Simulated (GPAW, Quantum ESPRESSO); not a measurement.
## Sn K-edge XANES of SnSe (Fm-3m)

Aim: the Sn K edge of SnSe (Fm-3m) by two routes, a Lanczos recursion (XSpectra) and a sum over empty bands (GPAW), to see which features are robust.

Program: Quantum ESPRESSO 7.5. Level of theory: core-hole supercells, plane-wave PAW LDA (first program; GPAW 26.7.0 follows as the second). Results are calculated unless marked as measured.

This is a report of a sequence of runs, with most program output left out.

### 1. Set-up

It takes space group Fm-3m (No. 225, cubic). The conventional cell has a = 6.020 Å, b = 6.020 Å, c = 6.020 Å, α = 90.00°, β = 90.00°, γ = 90.00°. Nearest to Sn lie 6 Se at 3.01 Å. Nearest to Se lie 6 Sn at 3.01 Å. Farther neighbours and most contacts between anions are not listed.

### 2. Ground state of the crystal (Quantum ESPRESSO)

The ground state comes first: it tells whether the system has a gap, which decides how the excited electron is treated.

File scf.in:

```
&control
   calculation='scf', prefix='x', pseudo_dir='../pp', outdir='tmp', tprnfor=.true.
/
&system
   ibrav=0, nat=2, ntyp=2, nbnd=14
   ecutwfc=47, ecutrho=280
   occupations='smearing', smearing='mv', degauss=0.015
/
&electrons
   conv_thr=2.0e-08, electron_maxstep=120
   mixing_beta=0.5
/
ATOMIC_SPECIES
Sn3 1.0 Sn.lda-dn-kjpaw.UPF
Se 1.0 Se.lda-n-kjpaw.UPF
CELL_PARAMETERS angstrom
  0.00000000 3.01000000 3.01000000
  3.01000000 0.00000000 3.01000000
  3.01000000 3.01000000 0.00000000
ATOMIC_POSITIONS crystal
Sn3  0.00000000 0.00000000 0.00000000
Se   0.50000000 0.50000000 0.50000000
K_POINTS automatic
8 8 8 0 0 0
```

File Sn.lda-dn-kjpaw.ld1.in:

```
&input
   title='Sn', zed=50., rel=1, iswitch=3, dft='PZ',
   config='[Kr] 5s2 5p2 4d10'
/
&inputp
   file_pseudopw='Sn.lda-dn-kjpaw.UPF', author='',
   lpaw=.true.,
   pseudotype=3,
   lloc=-1,
   rcloc=1.9,
   which_augfun='PSQ',
   rmatch_augfun_nc=.true.,
   nlcc=.true.,
   new_core_ps=.true.,
   rcore=1.2,
   tm=.true.,
   lgipaw_reconstruction=.true., use_paw_as_gipaw=.true.
/
6
5S  1  0  2.00  0.00  1.80  2.00  0.0
5S  1  0  0.00  3.00  1.80  2.00  0.0
5P  2  1  2.00  0.00  2.00  2.30  0.0
5P  2  1  0.00  6.00  2.00  2.30  0.0
4D  3  2 10.00  0.00  1.30  1.60  0.0
4D  3  2  0.00  4.50  1.30  1.60  0.0
```

File Se.lda-n-kjpaw.ld1.in:

```
&input
   title='Se', zed=34., rel=1, iswitch=3, dft='PZ',
   config='[Ar] 4s2 4p4 3d10 4d-1'
/
&inputp
   file_pseudopw='Se.lda-n-kjpaw.UPF', author='',
   lpaw=.true.,
   pseudotype=3,
   lloc=2,
   which_augfun='PSQ',
   rmatch_augfun_nc=.true.,
   nlcc=.true.,
   new_core_ps=.true.,
   rcore=1.8,
   tm=.true.,
   lgipaw_reconstruction=.true., use_paw_as_gipaw=.true.
/
5
4S  1  0  2.00  0.00  1.50  1.90  0.0
4S  1  0  0.00  0.30  1.50  1.90  0.0
4P  2  1  4.00  0.00  1.50  1.90  0.0
4P  2  1  0.00  0.30  1.50  1.90  0.0
4D  3  2 -2.00  0.50  1.90  1.90  0.0
```

Run with:

```sh
$ OMP_NUM_THREADS=1 mpirun --oversubscribe --bind-to none -np 4 pw.x -nk 4 -in scf.in > scf.out
```

It took 4.6 s on 4 MPI ranks of Arm Neoverse V1, shared host; peak memory 0.08 GiB.

Absorbing atoms carry a label of their own (element plus a letter or digit), as the spectrum program needs them as separate species.

The mesh shows a gap of 0.62 eV, so the hole is first treated in a charged cell, without the excited electron.

### 3. Spectrum without a core hole, Sn atom 1 (Quantum ESPRESSO)

Without a hole the spectrum is the empty density of states of the right symmetry on the absorber, weighted by matrix elements. It needs only the small cell and serves as the baseline.

The absorber has 6 Se at 3.01 Å (octahedral, site symmetry m-3m).

File xspectra.in:

```
&input_xspectra
   calculation='xanes_dipole', edge='K'
   prefix='x', outdir='tmp', xiabs=1, xe0=7.9405
   xonly_plot=.false., x_save_file='xanes.sav'
   xniter=3000, xcheck_conv=20, xerror=0.005
   xcoordcrys=.false., xepsilon(1)=1, xepsilon(2)=0, xepsilon(3)=0
/
&plot
   xnepoint=501, xemin=-10, xemax=70, terminator=.true., cut_occ_states=.true.
   xgamma=0.4
/
&pseudos
   filecore='../Sn.wfc'
/
&cut_occ
   cut_desmooth=0.1, cut_stepl=0.05, cut_stepu=0.05, cut_ierror=1e-5
/
5 5 5 0 0 0
```

Run with:

```sh
$ OMP_NUM_THREADS=1 mpirun --oversubscribe --bind-to none -np 4 xspectra.x -nk 4 -in xspectra.in > xspectra.out
```

It took 14 s on 4 MPI ranks; peak memory 0.07 GiB; 55 s of CPU time.

The core hole lives too briefly for so narrow a line (tabulated full width 8.5 eV). The run keeps xgamma small, and the tables are broadened afterwards: Lorentzian half width 4.25 eV (not a setting of the program: the run's 0.4 eV curve was folded afterwards with a further Lorentzian).

The Sn K spectrum, Sn atom 1, no core hole (energy from the lowest empty level; intensity scaled to a mean of 1 over the first 20 eV; folded afterwards to Lorentzian half width 4.25 eV; the points at xe0, where the cut of filled states can leave a spike, are interpolated):

```csv
E (eV),intensity
-2.0,0.59
-1.0,0.72
0.0,0.86
1.0,0.99
2.0,1.08
3.0,1.13
4.0,1.13
5.0,1.09
6.0,1.04
7.0,0.99
8.0,0.96
9.0,0.94
10.0,0.94
11.0,0.94
12.0,0.94
13.0,0.95
14.0,0.96
15.0,0.98
16.0,0.99
17.0,1.00
18.0,1.00
19.0,1.00
20.0,1.01
21.0,1.03
22.0,1.06
23.0,1.09
24.0,1.12
25.0,1.14
26.0,1.15
27.0,1.15
28.0,1.13
29.0,1.11
30.0,1.10
31.0,1.09
32.0,1.09
```

Main maxima below 30 eV (height): 3.5 eV (1.13) and 26.3 eV (1.15). A K edge sees empty p states on the absorber.

### 4. Supercell without a hole, the energy reference (Quantum ESPRESSO)

The photon energy needs a difference of total energies, so the cell and mesh of the coming hole run are first run without a hole.

File scf.in:

```
&control
   calculation='scf', prefix='x', pseudo_dir='../pp', outdir='tmp', tprnfor=.true.
/
&system
   ibrav=0, nat=12, ntyp=2, nbnd=64
   ecutwfc=47, ecutrho=280
   occupations='fixed'
/
&electrons
   conv_thr=1.2e-07, electron_maxstep=120
   mixing_beta=0.5
/
ATOMIC_SPECIES
Sn 1.0 Sn.lda-dn-kjpaw.UPF
Se 1.0 Se.lda-n-kjpaw.UPF
CELL_PARAMETERS angstrom
  3.01000000 6.02000000 3.01000000
  6.02000000 -3.01000000 -3.01000000
  -3.01000000 6.02000000 -3.01000000
ATOMIC_POSITIONS crystal
Sn   0.00000000 0.00000000 0.00000000
Sn   0.50000000 0.33333333 0.16666667
Sn   0.00000000 0.66666667 0.33333333
Sn   0.00000000 0.33333333 0.66666667
Sn   0.50000000 0.66666667 0.83333333
Sn   0.50000000 0.00000000 0.50000000
Se   0.75000000 0.00000000 0.75000000
Se   0.25000000 0.33333333 0.91666667
Se   0.75000000 0.66666667 0.08333333
Se   0.75000000 0.33333333 0.41666667
Se   0.25000000 0.66666667 0.58333333
Se   0.25000000 0.00000000 0.25000000
K_POINTS automatic
3 3 3 0 0 0
```

Run with:

```sh
$ OMP_NUM_THREADS=1 mpirun --oversubscribe --bind-to none -np 4 pw.x -nk 4 -in scf.in > scf.out
```

Run time: 57 s. Hardware: 4 MPI ranks; peak memory 0.36 GiB.

Reference energy: -1403943.461 eV with the cores included.

### 5. The atom with a core hole (Quantum ESPRESSO)

The final state has one core electron fewer, so a PAW data set is made for an atom with that hole.

File Sn.lda-dn-kjpaw-1sch.ld1.in:

```
&input
   title='Sn', zed=50., rel=1, iswitch=3, dft='PZ',
   config='1s1 2s2 2p6 3s2 3p6 3d10 4s2 4p6 5s2 5p3 4d10'
/
&inputp
   file_pseudopw='Sn.lda-dn-kjpaw-1sch.UPF', author='',
   lpaw=.true.,
   pseudotype=3,
   lloc=-1,
   rcloc=1.9,
   which_augfun='PSQ',
   rmatch_augfun_nc=.true.,
   nlcc=.true.,
   new_core_ps=.true.,
   rcore=1.2,
   tm=.true.,
   zval=15,
   lgipaw_reconstruction=.true., use_paw_as_gipaw=.true.
/
6
5S  1  0  2.00  0.00  1.80  2.00  0.0
5S  1  0  0.00  3.00  1.80  2.00  0.0
5P  2  1  3.00  0.00  2.00  2.30  0.0
5P  2  1  0.00  6.00  2.00  2.30  0.0
4D  3  2  10.00  0.00  1.30  1.60  0.0
4D  3  2  0.00  4.50  1.30  1.60  0.0
```

Run with:

```sh
$ ld1.x < Sn.lda-dn-kjpaw-1sch.ld1.in > Sn.lda-dn-kjpaw-1sch.ld1.out
```

Run time: 0.88 s. Hardware: 1 MPI rank; peak memory 0.13 GiB.

Removing the core electron and adding it to the valence shell costs the free atom 29290.9 eV.

### 6. Supercell with FCH, Sn atom 1 (Quantum ESPRESSO)

The holes are 7.4 Å apart. The excited electron is left out and a uniform background balances the charge.

scf.in, as its differences from that of step 4:

```diff
@@ -4,5 +4,6 @@
 &system
-   ibrav=0, nat=12, ntyp=2, nbnd=64
+   ibrav=0, nat=12, ntyp=3, nbnd=64
    ecutwfc=47, ecutrho=280
    occupations='fixed'
+   tot_charge=1
 /
@@ -13,2 +14,3 @@
 ATOMIC_SPECIES
+Sn0 1.0 Sn.lda-dn-kjpaw-1sch.UPF
 Sn 1.0 Sn.lda-dn-kjpaw.UPF
@@ -20,3 +22,3 @@
 ATOMIC_POSITIONS crystal
-Sn   0.00000000 0.00000000 0.00000000
+Sn0  0.00000000 0.00000000 0.00000000
 Sn   0.50000000 0.33333333 0.16666667
```

Run with:

```sh
$ OMP_NUM_THREADS=1 mpirun --oversubscribe --bind-to none -np 4 pw.x -nk 4 -in scf.in > scf.out
```

Elapsed: 60 s, on 4 MPI ranks; peak memory 0.36 GiB; 4 min of CPU time.

Energy with the hole: -1374660.023 eV, cores included.

### 7. Spectrum with FCH, Sn atom 1 (Quantum ESPRESSO)

The Lanczos recursion gives the spectrum without computing empty bands; each polarisation needs a run of its own on the full k mesh. xe0 is set between filled and empty states, and states below it are cut. The file of filecore holds the core orbital, taken from the hole-free data set.

xspectra.in, as its differences from that of step 3:

```diff
@@ -2,3 +2,3 @@
    calculation='xanes_dipole', edge='K'
-   prefix='x', outdir='tmp', xiabs=1, xe0=7.9405
+   prefix='x', outdir='tmp', xiabs=1, xe0=7.6798
    xonly_plot=.false., x_save_file='xanes.sav'
@@ -17,2 +17,2 @@
 /
-5 5 5 0 0 0
+3 3 3 0 0 0
```

xspectra_1.in, as its differences from xspectra.in of step 7:

```diff
@@ -5,3 +5,3 @@
    xniter=3000, xcheck_conv=20, xerror=0.005
-   xcoordcrys=.false., xepsilon(1)=1, xepsilon(2)=0, xepsilon(3)=0
+   xcoordcrys=.false., xepsilon(1)=0, xepsilon(2)=1, xepsilon(3)=0
 /
```

Run with:

```sh
$ OMP_NUM_THREADS=1 mpirun --oversubscribe --bind-to none -np 4 xspectra.x -nk 4 -in xspectra.in > xspectra.out
```

The job ended after 2 min (4 MPI ranks; peak memory 0.22 GiB).

The Sn K spectrum, Sn atom 1, full core hole (charged cell) (energy from the lowest empty level; intensity scaled to a mean of 1 over the first 20 eV; folded afterwards to Lorentzian half width 4.25 eV; the points at xe0, where the cut of filled states can leave a spike, are interpolated):

```csv
E (eV),intensity
-2.0,0.72
-1.0,0.87
0.0,1.02
1.0,1.13
2.0,1.18
3.0,1.17
4.0,1.12
5.0,1.05
6.0,0.99
7.0,0.94
8.0,0.91
9.0,0.90
10.0,0.90
11.0,0.91
12.0,0.92
13.0,0.94
14.0,0.95
15.0,0.97
16.0,0.99
17.0,1.00
18.0,1.00
19.0,1.00
20.0,1.01
21.0,1.03
22.0,1.06
23.0,1.09
24.0,1.12
25.0,1.14
26.0,1.14
27.0,1.13
28.0,1.11
29.0,1.10
30.0,1.08
31.0,1.08
32.0,1.07
```

Main maxima below 30 eV (height): 2.3 eV (1.18) and 25.7 eV (1.14). 

### 8. Supercell with XCH, Sn atom 1 (Quantum ESPRESSO)

The holes are 7.4 Å apart. The excited electron is kept in the cell, where it fills the lowest empty states and screens the hole.

Changed against the first core-hole run: core hole to XCH.

scf.in, as its differences from that of step 6:

```diff
@@ -4,6 +4,5 @@
 &system
-   ibrav=0, nat=12, ntyp=3, nbnd=64
+   ibrav=0, nat=12, ntyp=3, nbnd=75
    ecutwfc=47, ecutrho=280
-   occupations='fixed'
-   tot_charge=1
+   occupations='smearing', smearing='gaussian', degauss=0.003
 /
```

Run with:

```sh
$ OMP_NUM_THREADS=1 mpirun --oversubscribe --bind-to none -np 4 pw.x -nk 4 -in scf.in > scf.out
```

Elapsed: 69 s, on 4 MPI ranks; peak memory 0.38 GiB.

Energy with the hole: -1374651.836 eV, cores included.

### 9. Excitation energy, Sn atom 1 (Quantum ESPRESSO)

With the excited electron kept in the cell the system stays neutral, and the energy difference is an excitation energy by itself. In a small cell that electron takes up a good share of the lowest empty band, or all of one, which shifts the value from the true onset.

The total-energy difference is 29291.6 eV, raw.

### 10. Ground state of the crystal (GPAW)

The second program starts from its own ground state, on the same cell and functional.

File scf.py:

```python
import numpy as np
from ase import Atoms
from ase.parallel import parprint, paropen
from gpaw import GPAW, PW, FermiDirac, Mixer, MixerDif, setup_paths
from gpaw.test import gen
setup_paths.insert(0, '.')
gen('Sn', name='nch1s', xcname='LDA', corehole=(1, 0, 0), write_xml=True)
from gpaw.mpi import world
world.barrier()

atoms = Atoms('SnSe',
    cell=[[0, 3.01, 3.01],
     [3.01, 0, 3.01],
     [3.01, 3.01, 0]],
    scaled_positions=[[0, 0, 0],
     [0.5, 0.5, 0.5]],
    pbc=True)
atoms.calc = calc = GPAW(legacy_gpaw=True, mode=PW(500, force_complex_dtype=True), xc='LDA', setups={0: 'nch1s'},
    kpts={'size': (7, 7, 7), 'gamma': True}, occupations=FermiDirac(0.05),
    charge=0, mixer=Mixer(0.1, 5, 50), maxiter=150,
    convergence={'density': 0.0001, 'eigenstates': 1e-6}, txt='scf.txt')
energy = atoms.get_potential_energy() + calc.get_reference_energy()
ef = calc.get_fermi_level()
out = dict(energy=energy, fermi=ef, forces=atoms.get_forces().tolist())
parprint(f'all-electron energy {energy:.4f} eV, Fermi level {ef:.4f} eV')
ev = np.array([[calc.get_eigenvalues(k, s) for k in range(len(calc.get_ibz_k_points()))] for s in range(calc.get_number_of_spins())])
out['homo'], out['lumo'], out['counts'] = ev[ev < ef].max(), ev[ev > ef].min(), sorted(set((ev < ef).sum((0, 2)).tolist()))
out['filled'] = (ev[:, 0] < ef).sum(1).tolist()
import json
with paropen('out.json', 'w') as f:
    json.dump(out, f)
```

Run with:

```sh
$ OMP_NUM_THREADS=1 mpirun -n 4 gpaw python scf.py
```

The mesh shows a gap of 0.73 eV, so the hole is first treated in a charged cell, without the excited electron.

### 11. Spectrum without a core hole, Sn atom 1 (GPAW)

This cheap baseline ignores the attraction of the hole: it shows the absorber's empty states as they are in the ground state. The data set with a hole of occupation 0 only carries the core orbital.

File xas.py:

```python
import numpy as np
from ase import Atoms
from ase.parallel import parprint, paropen
from gpaw import GPAW, PW, FermiDirac, Mixer, MixerDif, setup_paths
from gpaw.test import gen
setup_paths.insert(0, '.')
gen('Sn', name='nch1s', xcname='LDA', corehole=(1, 0, 0), write_xml=True)
from gpaw.mpi import world
world.barrier()

atoms = Atoms('SnSe',
    cell=[[0, 3.01, 3.01],
     [3.01, 0, 3.01],
     [3.01, 3.01, 0]],
    scaled_positions=[[0, 0, 0],
     [0.5, 0.5, 0.5]],
    pbc=True)
atoms.calc = calc = GPAW(legacy_gpaw=True, mode=PW(500, force_complex_dtype=True), xc='LDA', setups={0: 'nch1s'},
    kpts={'size': (7, 7, 7), 'gamma': True}, occupations=FermiDirac(0.02),
    charge=0, mixer=Mixer(0.1, 5, 50), maxiter=150,
    convergence={'density': 0.0001, 'eigenstates': 1e-6}, txt='scf.txt')
energy = atoms.get_potential_energy() + calc.get_reference_energy()
ef = calc.get_fermi_level()
out = dict(energy=energy, fermi=ef, forces=atoms.get_forces().tolist())
parprint(f'all-electron energy {energy:.4f} eV, Fermi level {ef:.4f} eV')
ev = np.array([[calc.get_eigenvalues(k, s) for k in range(len(calc.get_ibz_k_points()))] for s in range(calc.get_number_of_spins())])
out['homo'], out['lumo'], out['counts'] = ev[ev < ef].max(), ev[ev > ef].min(), sorted(set((ev < ef).sum((0, 2)).tolist()))
out['filled'] = (ev[:, 0] < ef).sum(1).tolist()

from ase.units import Ha
from gpaw.xas import dipole_matrix_elements
nb = int(calc.get_number_of_electrons() / 2) + 36
top = nb
nscf = calc.fixed_density(kpts={'size': (7, 7, 7), 'gamma': True},
    convergence={'eigenstates': 1.0}, txt='nscf.txt')
nscf.diagonalize_full_hamiltonian(nbands=nb)
cell = atoms.cell.array
ops = [cell.T @ U.T @ np.linalg.inv(cell.T) for U in nscf.wfs.kd.symmetry.op_scc]
filled = [10]  # bands filled in the ground state, by spin
E = np.arange(-25, 34, 0.1)
fwhm = np.interp(E, [4, 25], [8.49, 8.49])
Y, X, zero, highest = 0, 0, 1e9, 1e9
for spin in range(nscf.get_number_of_spins()):
    wfs = nscf.wfs
    mine = wfs.bd.get_slice()  # this rank's bands
    A = dipole_matrix_elements(wfs.setups[0])
    eps = np.zeros((wfs.kd.nibzkpts, nb))
    d = np.zeros((3, A.shape[1], wfs.kd.nibzkpts, nb), complex)
    for kpt in wfs.kpt_u:
        if kpt.s == spin and 0 in kpt.P_ani:
            eps[kpt.k, mine] = kpt.eps_n * Ha
            d[:, :, kpt.k, mine] = (kpt.weight * wfs.nspins / 2) ** 0.5 * np.inner(A, kpt.P_ani[0])
    world.sum(eps)
    world.sum(d)
    T = np.einsum('amkn,bmkn->abkn', d, d.conj()).real
    T = sum(np.einsum('ai,ijkn,bj->abkn', R, T, R) for R in ops) / len(ops)
    empty = np.ones_like(eps, bool) & (np.arange(nb) >= filled[spin])
    zero, highest = min(zero, eps[empty].min()), min(highest, eps[:, top - 1].min())
    lines = [(eps, T, empty)] if spin == 0 else lines + [(eps, T, empty)]
for eps, T, empty in lines:
    f = np.einsum('aakn->akn', T).reshape(3, -1)
    x = eps.ravel() - zero
    w = np.interp(x, E, fwhm) / 2.35482
    g = np.exp(-0.5 * ((E[:, None] - x) / w) ** 2) / (w * (2 * np.pi) ** 0.5)
    Y = Y + (f * empty.ravel()) @ g.T
    X = X + (f * ~empty.ravel()) @ g.T
out.update(E=E.round(2).tolist(), xas=Y.tolist(), xes=X.tolist(), zero=zero, valid=highest - zero, nk=len(eps), nb=nb)
for i in range(0, len(E), 10):
    parprint(f'{E[i]:7.2f}', *(f'{v:10.3e}' for v in Y[:, i]))
import json
with paropen('out.json', 'w') as f:
    json.dump(out, f)
```

Run with:

```sh
$ OMP_NUM_THREADS=1 mpirun -n 4 gpaw python xas.py
```

The Sn K spectrum, Sn atom 1, no core hole (energy from the lowest empty level; intensity scaled to a mean of 1 over the first 20 eV):

```csv
E (eV),intensity
-2.0,0.64
-1.5,0.74
-1.0,0.84
-0.5,0.94
0.0,1.04
0.5,1.13
1.0,1.21
1.5,1.27
2.0,1.32
2.5,1.36
3.0,1.38
3.5,1.38
4.0,1.36
4.5,1.34
5.0,1.30
5.5,1.25
6.0,1.20
6.5,1.14
7.0,1.09
7.5,1.04
8.0,0.99
8.5,0.95
9.0,0.91
9.5,0.88
10.0,0.86
10.5,0.84
11.0,0.83
11.5,0.82
12.0,0.82
12.5,0.82
13.0,0.82
13.5,0.82
14.0,0.82
14.5,0.82
15.0,0.82
15.5,0.82
16.0,0.82
16.5,0.82
17.0,0.82
17.5,0.82
18.0,0.83
18.5,0.83
19.0,0.83
19.5,0.84
20.0,0.84
20.5,0.85
21.0,0.86
21.5,0.88
22.0,0.89
22.5,0.91
23.0,0.92
23.5,0.93
24.0,0.95
24.5,0.95
25.0,0.96
25.5,0.96
26.0,0.96
26.5,0.95
27.0,0.94
27.5,0.93
28.0,0.91
28.5,0.89
29.0,0.87
29.5,0.85
30.0,0.83
30.5,0.81
31.0,0.78
31.5,0.76
32.0,0.73
```

Main maxima below 28 eV (height): 3.2 eV (1.38) and 25.4 eV (0.96). 

The same matrix elements for filled bands give the Sn K emission of Sn atom 1 (ground-state approximation; energy from the lowest empty level, largest value 1):

```csv
E (eV),emission
-24.00,0.00
-23.25,0.00
-22.50,0.00
-21.75,0.00
-21.00,0.00
-20.25,0.00
-19.50,0.01
-18.75,0.01
-18.00,0.01
-17.25,0.02
-16.50,0.02
-15.75,0.03
-15.00,0.04
-14.25,0.05
-13.50,0.06
-12.75,0.08
-12.00,0.11
-11.25,0.15
-10.50,0.21
-9.75,0.28
-9.00,0.37
-8.25,0.48
-7.50,0.59
-6.75,0.71
-6.00,0.82
-5.25,0.91
-4.50,0.97
-3.75,1.00
-3.00,0.99
-2.25,0.95
-1.50,0.87
-0.75,0.77
0.00,0.66
0.75,0.54
1.50,0.42
2.25,0.32
3.00,0.24
```

Emission maxima: -3.6 eV (1.00).

### 12. Reference energy of the supercell (GPAW)

Total energies of two programs can't be mixed, so the cell and mesh of GPAW's hole run get a reference energy of their own.

scf.py, as its differences from that of step 10:

```diff
@@ -10,11 +10,21 @@
 
-atoms = Atoms('SnSe',
-    cell=[[0, 3.01, 3.01],
-     [3.01, 0, 3.01],
-     [3.01, 3.01, 0]],
+atoms = Atoms('Sn6Se6',
+    cell=[[3.01, 6.02, 3.01],
+     [6.02, -3.01, -3.01],
+     [-3.01, 6.02, -3.01]],
     scaled_positions=[[0, 0, 0],
-     [0.5, 0.5, 0.5]],
+     [0.5, 0.33333333, 0.16666667],
+     [0, 0.66666667, 0.33333333],
+     [0, 0.33333333, 0.66666667],
+     [0.5, 0.66666667, 0.83333333],
+     [0.5, 0, 0.5],
+     [0.75, 0, 0.75],
+     [0.25, 0.33333333, 0.91666667],
+     [0.75, 0.66666667, 0.08333333],
+     [0.75, 0.33333333, 0.41666667],
+     [0.25, 0.66666667, 0.58333333],
+     [0.25, 0, 0.25]],
     pbc=True)
 atoms.calc = calc = GPAW(legacy_gpaw=True, mode=PW(500, force_complex_dtype=True), xc='LDA', setups={0: 'nch1s'},
-    kpts={'size': (7, 7, 7), 'gamma': True}, occupations=FermiDirac(0.05),
+    kpts={'size': (3, 3, 3), 'gamma': True}, occupations=FermiDirac(0.02),
     charge=0, mixer=Mixer(0.1, 5, 50), maxiter=150,
```

Run with:

```sh
$ OMP_NUM_THREADS=1 mpirun -n 4 gpaw python scf.py
```

Reference energy: -1403354.727 eV with the cores included.

(Continued in part 2 of 2.)

[Logs are printed without paths, hosts, clocks, repeated set-up lines and the standing remarks that a program may print on its own settings, such as how far it seeks lower states.]

[Hosts, paths, dates, database ids (printed as entryN), source tags and the programs' standing remarks are cut or masked in the printed files.]

[Lists of maxima count a maximum above −3 eV only where it reaches 4 % of the highest in the window and stands out from its surroundings by 2 % of it (1.5 % where it reaches 55 %); shoulders and weaker maxima are passed over, and of the rest the first, up to two pre-edge ones and the few strongest are named.]
